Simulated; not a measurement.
# How TlCl absorbs and reflects light

Aim: the dielectric function of TlCl, and the optical constants that follow from it. The cell comes from an older database entry, whose edges can differ from later determinations, mostly by under a per cent.

Main program and level: unnamed code; DFT, PBE, plane-wave PAW, default files, scalar-relativistic, independent-particle optical response without local fields.

The database entry behind the starting cell differs from later determinations by our own check (0.1 to 0.3 % short, probably kX units), so it need not match the best structure at ambient conditions.

## 1. The starting structure

It takes space group Pm-3m (No. 221, cubic). The conventional cell has a = 3.834 Å, b = 3.834 Å, c = 3.834 Å, α = 90.00°, β = 90.00°, γ = 90.00°. Nearest to Tl lie 8 Cl at 3.32 Å. Nearest to Cl lie 8 Tl at 3.32 Å. Farther neighbours and most contacts between anions are not listed.

## 2. Ground state and bands

First the ground state: is it a metal or has it a gap?

This step: DFT, PBE, plane-wave PAW, default files, scalar-relativistic, ground state.

Input file input.yaml:

```yaml
crystal:
  lattice:
    - [3.834, 0.0, 0.0]
    - [0.0, 3.834, 0.0]
    - [0.0, 0.0, 3.834]
  atoms:
    - { symbol: Tl, position: [0.0, 0.0, 0.0] }
    - { symbol: Cl, position: [0.5, 0.5, 0.5] }
kpoints:
  mp_grid: { grid: [6, 6, 6] }
  band_path:
    path:
      - [[0.0, 0.0, 0.0], [0.0, 0.5, 0.0], [0.5, 0.5, 0.0], [0.0, 0.0, 0.0], [0.5, 0.5, 0.5], [0.0, 0.5, 0.0]]
      - [[0.5, 0.5, 0.0], [0.5, 0.5, 0.5]]
    npoints: 10
scf:
  occupations: { method: fermi_dirac, width: 0.05 }
  n_extra_bands: 6
hamiltonian:
  xc: pbe
  pseudopotentials: { kind: paw }
output:
  forces: true
  stress: true
  populations: true
  write_bands: true
  write_density: true
  write_potential: true
  elf: true
  volumetric_format: npy
```

Run with:

```sh
$ dft run input.yaml --threads 4 --pin off --max-ram 8192MiB --backend cpu --events-out ev --progress --plain --runs-dir out
```

Numbers of over 12 decimals in the logs are rounded to 6 here.

What it wrote:

```text
scf.n_extra_bands = 6 over 10 filled bands (N_el = 20.0): the run solves 16 bands
Engine: dft, x86_64-unknown-linux-gnu
Pseudopotentials: kind: paw
Pseudopotential: Tl, paw, valence charge 13, recommended cutoff 420 eV (normal), Tl.paw
Pseudopotential: Cl, paw, valence charge 7, recommended cutoff 420 eV (normal), Cl.paw
Functional definition: PBE
  parameter kappa = 0.804
  parameter beta = 0.066725
  exchange = pbe_x(kappa = kappa, mu = beta*pi^2/3)
  correlation = pbe_c(beta = beta)
Crystal: 2 atoms, lattice volume = 56.358 Å³
Basis set: ecut = 420 eV, 1141 PW (Γ), exchange–correlation on 54×54×54 points (8 copies of the dense FFT grid, shifted against one another)
Bands: 16, of which v1, the nominal top of the filled ones, is band 10 counted from 1 (9 counted from 0)
Symmetry: 48 space group operations
Space group: Pm-3m (ITA 221), of the structure as read, at distance tolerance 3.8e-5 Å
k-points: 20 of 216
Non-local potential: Tl, projectors of the file, l = 0: 2, l = 1: 2, l = 2: 2, l = 3: 1
Non-local potential: Cl, projectors of the file, l = 0: 2, l = 1: 2, l = 2: 2
PAW form: soft (Blöchl's): semilocal exchange-correlation on the pseudo side does not see the compensation charge
PAW one-centre angular grid: Tl, 590 points (default); XC on 64 Gauss nodes
PAW one-centre angular grid: Cl, 110 points (default); XC on 64 Gauss nodes
Initial density: superposition of atomic densities (neutral atoms: chi_scale 0, normalization atom), corrected by the library's trained network
Initial wavefunctions: pseudopotential atomic-orbital guess
Functional: x = pbe(κ = 0.804, μ = 0.219515), c = pbe(β = 0.066725)
SCF iter   1: F=—  HF=-12525.598350 eV  |F-HF|=—  |Δ(HF+E_count)|=         —  Δρ=3.98e-4  dr2=9.87e-5  ethr=1.77e-3  ⟨swp⟩=7.0  Hψ=1744  notcnv=0
preconditioner: auto → none  [insulator: Δε(μ)=2.064 eV  Ē_g=15.278 eV  σ=0.050 eV  W_gap=1.00  n_scr=6 (ndim 8)  ℏωp=22.1 eV  f_vac=0.000  D(μ)=0.00/eV (n_scr^D=0)  ε∞_Penn≈3.1]
SCF iter   2: F=—  HF=-12525.598295 eV  |F-HF|=—  |Δ(HF+E_count)|=   5.54e-5  Δρ=4.81e-4  dr2=2.28e-4  ethr=4.94e-7  ⟨swp⟩=3.0  Hψ=743  notcnv=0  defer=2
SCF iter   3: F=—  HF=-12525.598244 eV  |F-HF|=—  |Δ(HF+E_count)|=   5.04e-5  Δρ=1.47e-4  dr2=8.42e-6  ethr=4.94e-7  ⟨swp⟩=2.0  Hψ=486  notcnv=0  defer=2
SCF iter   4: F=—  HF=-12525.598253 eV  |F-HF|=—  |Δ(HF+E_count)|=   8.46e-6  Δρ=9.70e-5  dr2=6.52e-6  ethr=4.21e-8  ⟨swp⟩=2.5  Hψ=495  notcnv=0  defer=2
SCF iter   5: F=—  HF=-12525.598258 eV  |F-HF|=—  |Δ(HF+E_count)|=   4.66e-6  Δρ=7.23e-5  dr2=5.15e-6  ethr=3.26e-8  ⟨swp⟩=2.0  Hψ=486  notcnv=0  defer=2
SCF iter   6: F=—  HF=-12525.598256 eV  |F-HF|=—  |Δ(HF+E_count)|=   1.18e-6  Δρ=3.39e-5  dr2=1.14e-6  ethr=2.58e-8  ⟨swp⟩=1.1  Hψ=288  notcnv=0  defer=2
SCF iter   7: F=—  HF=-12525.598256 eV  |F-HF|=—  |Δ(HF+E_count)|=   3.15e-7  Δρ=1.05e-5  dr2=1.03e-7  ethr=5.69e-9  ⟨swp⟩=2.0  Hψ=327  notcnv=0  defer=2
SCF iter   8: F=-12525.598256 eV  HF=-12525.598256 eV  |F-HF|=6.23e-9  |Δ(HF+E_count)|=   2.19e-8  Δρ=2.96e-6  dr2=8.23e-9  ethr=5.00e-10  ⟨swp⟩=10.2  Hψ=1817  notcnv=0
SCF 1 converged in 8 iterations: F = -12525.598256 eV  dr2 = 8.23e-9
  greatest PAW one-centre occupation: 0.967 electrons in one spin orbital (limit 2), on the Tl atom at site 0 (counted from 0), in its partial waves of l = 2
NSCF: frozen V_eff on 62 k-points
SCF converged after 8 iterations
Free energy (F): -12525.598256 eV
Harris-Foulkes:  -12525.598256 eV  (|F-HF|=6.23e-9)
Internal energy: -12525.598256 eV  (E = F + TS)
E sigma→0 (E₀):  -12525.598256 eV
Fermi energy:    6.254455 eV
--- Per-component energies (eV) ---
  E_band       = -38.679338
  E_kinetic    = 492.403721
  E_local      = -1191.409996  (includes V_loc(G=0)·N_el)
  E_nonlocal   = 346.414110
  E_hartree    = 422.036878
  E_xc         = -338.478569
  E_vxc        = -264.502425  (∫ρ·V_xc dr)
  E_paw        = -10820.950674  (= ΣΔE_a)
  E_vpaw       = -265.657413  (= ΣTr[D̂ρ^β])
  E_aug_tail   = 0.000124  (compensation charges beyond the density's cutoff)
  E_ewald      = -1435.613851
  E_smearing   = -0.000000  (= −TS)
  E_closure    = 0.000000  (closes the sum)
  Σ components = -12525.598256   (vs F -12525.598256, Δ=0.00e0)
--- Forces (eV/Å), atoms counted from 1 ---
  atom   1  Tl    -0.00000000     0.00000000     0.00000000
  atom   2  Cl     0.00000000    -0.00000000     0.00000000
  max |Σ_I F_I| component: 4.57e-30 eV/Å
--- Stress (GPa, compression-positive) ---
        1.293544       0.000000       0.000000
        0.000000       1.293544       0.000000
        0.000000       0.000000       1.293544
  P = ⅓ Tr σ = 1.2935 GPa (12.935 kbar)
--- Band table (eV; the first three rows and the last of 20) ---
  k-point 0: bands = [... 6 lower, 0.6618, 3.6828, 3.6828, 3.6828, 13.0061, 13.0061, 13.0344, 13.0344, ... 2 higher]
  k-point 1: bands = [... 6 lower, 0.4205, 3.7846, 3.7846, 3.9115, 10.8557, 12.7132, 12.7132, 13.1716, ... 2 higher]
  k-point 2: bands = [... 6 lower, -0.0236, 4.0000, 4.0000, 4.5734, 8.5494, 12.0787, 12.0787, 13.6074, ... 2 higher]
  k-point 19: bands = [... 6 lower, 3.0662, 3.1929, 3.1929, 3.1929, 7.7492, 7.7492, 7.7492, 18.0492, ... 2 higher]
--- Löwdin populations: 2 sites ---
  site symbol       q [e]
     0     Tl     12.6665
     1     Cl      7.3041
  spilling = 0.001470 (of n_electrons = 20.000000)
```

The job ended after 1.7 s (4 threads of Intel Xeon Platinum 8488C (Sapphire Rapids), shared host; peak memory 0.38 GiB).

Read-outs, printed or worked out from the files:

* free energy: -12525.5983 eV
* Fermi energy: 6.254 eV
* gap by band count: 2.075 eV
* electrons: 20
* symmetry operations: 48
* pressure: 1.294 GPa
* gap on the k-mesh: 2.075 eV
* volume: 56.36 Å³
* gap on the path: 2.075 eV
* least direct gap on the path: 2.075 eV

There is a gap, 2.07 eV on the path, so no carriers' term is needed. The cell is left with a pressure of 1.3 GPa, as it stands unrelaxed at this level.

Electronic bands along the path, in eV, zero at the Fermi level; v1 is the highest filled band, c1 the lowest empty one:

```
    point     v4     v3     v2     v1    c1    c2    c3     c4
        Γ  -5.59  -2.57  -2.57  -2.57  6.75  6.75  6.78   6.78
  halfway  -6.06  -2.36  -2.36  -2.06  3.40  6.14  6.14   7.11
        X  -6.48  -2.14  -2.14  -1.04  1.04  5.51  5.51   7.68
  halfway  -5.91  -3.26  -2.12  -2.05  2.44  4.41  6.23   8.21
        M  -4.40  -4.03  -4.03  -2.10  3.85  3.85  7.36   7.43
  halfway  -5.92  -3.33  -2.24  -1.52  3.08  4.56  6.23   8.27
        Γ  -5.59  -2.57  -2.57  -2.57  6.75  6.75  6.78   6.78
  halfway  -5.64  -3.02  -3.02  -1.66  3.79  3.79  4.32   9.52
        R  -3.19  -3.06  -3.06  -3.06  1.50  1.50  1.50  11.79
  halfway  -5.34  -3.24  -2.65  -2.31  2.69  2.99  5.27   9.44
        X  -6.48  -2.14  -2.14  -1.04  1.04  5.51  5.51   7.68
jump to M  -4.40  -4.03  -4.03  -2.10  3.85  3.85  7.36   7.43
  halfway  -3.92  -3.60  -3.60  -2.62  2.63  2.63  3.78   9.11
        R  -3.19  -3.06  -3.06  -3.06  1.50  1.50  1.50  11.79
```

The electronic bands as a text plot (rows in eV, shown from -9.0 to 7.0 only):

```
    6.7 |+++        ++   ++    ++++
    6.0 |+  +++   ++       ++++  + +                 +++
    5.4 | +    +++             ++   +++             +   ++ +
    4.7 |  +      ++         +++     +++           +   +    +
    4.0 |           +++++++++          +++++          +   +  +
    3.4 |   +        ++  ++  ++          ++       +  +     +
    2.7 |    +      +      ++              ++    + +++      +++
    2.0 |     +    +                        ++  +++   +       ++
    1.3 |      ++++                          ++++      +++      +
    0.7 |
    0.0 |
   -0.7 |
   -1.3 |     *****          **      ****             ****
   -2.0 |   *********************   *    **         ** *****
   -2.7 |****     ****   *     *********   **    *******    ****
   -3.3 |           * * *  ****         **************       ****
   -4.0 |            ******                 *    **       ****
   -4.7 |              **                  *       *      *
   -5.4 |**         ***  **      ***    ***         *
   -6.0 |  ****   **       ******   ****             ***
   -6.7 |      ***                                      **
   -7.4 |
   -8.0 |
   -8.7 |
         Γ      X      M          Γ            R        X|M     R
```

Valence density in the ac plane at fractional y = 0.000, with atoms of Tl within 0.2 Å of it. It is the smooth field of the valence electrons, not physical close to the nuclei.

Values in e/Å³, 14 rows by 14 columns, each cell a mean:
```
6.8 5.2 2.7 1.1 0.4 0.1 0.1 0.0 0.1 0.2 0.5 1.4 3.4 5.7
4.0 3.1 1.7 0.7 0.3 0.1 0.1 0.0 0.1 0.1 0.4 0.9 2.2 3.4
1.6 1.3 0.8 0.4 0.2 0.1 0.0 0.0 0.0 0.1 0.2 0.5 0.9 1.4
0.6 0.5 0.3 0.2 0.1 0.0 0.0 0.0 0.0 0.1 0.1 0.2 0.4 0.5
0.2 0.2 0.1 0.1 0.1 0.0 0.0 0.0 0.0 0.0 0.1 0.1 0.1 0.2
0.1 0.1 0.1 0.0 0.0 0.0 0.0 0.0 0.0 0.0 0.0 0.0 0.1 0.1
0.0 0.0 0.0 0.0 0.0 0.0 0.0 0.0 0.0 0.0 0.0 0.0 0.0 0.0
0.1 0.1 0.0 0.0 0.0 0.0 0.0 0.0 0.0 0.0 0.0 0.0 0.1 0.1
0.1 0.1 0.1 0.1 0.0 0.0 0.0 0.0 0.0 0.0 0.0 0.1 0.1 0.1
0.4 0.4 0.2 0.1 0.1 0.0 0.0 0.0 0.0 0.1 0.1 0.2 0.3 0.4
1.2 1.0 0.6 0.3 0.1 0.1 0.0 0.0 0.0 0.1 0.2 0.4 0.7 1.1
3.1 2.4 1.3 0.6 0.2 0.1 0.0 0.0 0.1 0.1 0.3 0.8 1.7 2.7
6.1 4.7 2.4 1.0 0.4 0.1 0.1 0.0 0.1 0.2 0.5 1.3 3.1 5.2
8.3 6.1 3.1 1.2 0.4 0.1 0.1 0.0 0.1 0.2 0.6 1.6 4.0 6.8
```
Atoms in or near the plane, at fractional coordinates: Tl at (0.00, 0.00).

ELF in the ac plane at fractional y = 0.000, with atoms of Tl within 0.2 Å of it. It is the smooth field of the valence electrons, not physical close to the nuclei.

Values, 14 rows by 14 columns, each cell a mean:
```
0.02 0.06 0.29 0.43 0.38 0.25 0.09 0.04 0.12 0.30 0.40 0.41 0.20 0.04
0.15 0.23 0.39 0.42 0.34 0.20 0.07 0.03 0.09 0.26 0.37 0.43 0.35 0.20
0.40 0.42 0.42 0.36 0.26 0.12 0.04 0.03 0.05 0.16 0.30 0.38 0.43 0.41
0.41 0.40 0.35 0.27 0.15 0.06 0.03 0.02 0.03 0.08 0.18 0.30 0.37 0.40
0.32 0.30 0.23 0.14 0.06 0.03 0.02 0.02 0.03 0.04 0.08 0.16 0.26 0.30
0.13 0.11 0.08 0.04 0.03 0.02 0.03 0.03 0.02 0.03 0.03 0.05 0.09 0.12
0.04 0.04 0.03 0.03 0.02 0.02 0.03 0.03 0.03 0.02 0.02 0.03 0.03 0.04
0.09 0.08 0.06 0.04 0.03 0.02 0.03 0.03 0.03 0.02 0.03 0.04 0.07 0.09
0.26 0.24 0.17 0.10 0.05 0.03 0.02 0.02 0.02 0.03 0.06 0.12 0.20 0.25
0.39 0.37 0.32 0.23 0.12 0.05 0.03 0.02 0.03 0.06 0.15 0.26 0.34 0.38
0.43 0.43 0.40 0.34 0.23 0.10 0.04 0.03 0.04 0.14 0.27 0.36 0.42 0.43
0.24 0.31 0.42 0.40 0.32 0.17 0.06 0.03 0.08 0.23 0.35 0.42 0.39 0.29
0.03 0.09 0.31 0.43 0.37 0.24 0.08 0.04 0.11 0.30 0.40 0.42 0.23 0.06
0.17 0.03 0.24 0.43 0.39 0.26 0.09 0.04 0.13 0.32 0.41 0.40 0.15 0.02
```
Atoms in or near the plane, at fractional coordinates: Tl at (0.00, 0.00).

(Part 1 of 2 ends here.)

[Logs are printed without paths, hosts, clocks, repeated set-up lines and the standing remarks that a program may print on its own settings, such as how far it seeks lower states.]

[Hosts, paths, dates, database ids (printed as entryN), source tags and the programs' standing remarks are cut or masked in the printed files.]
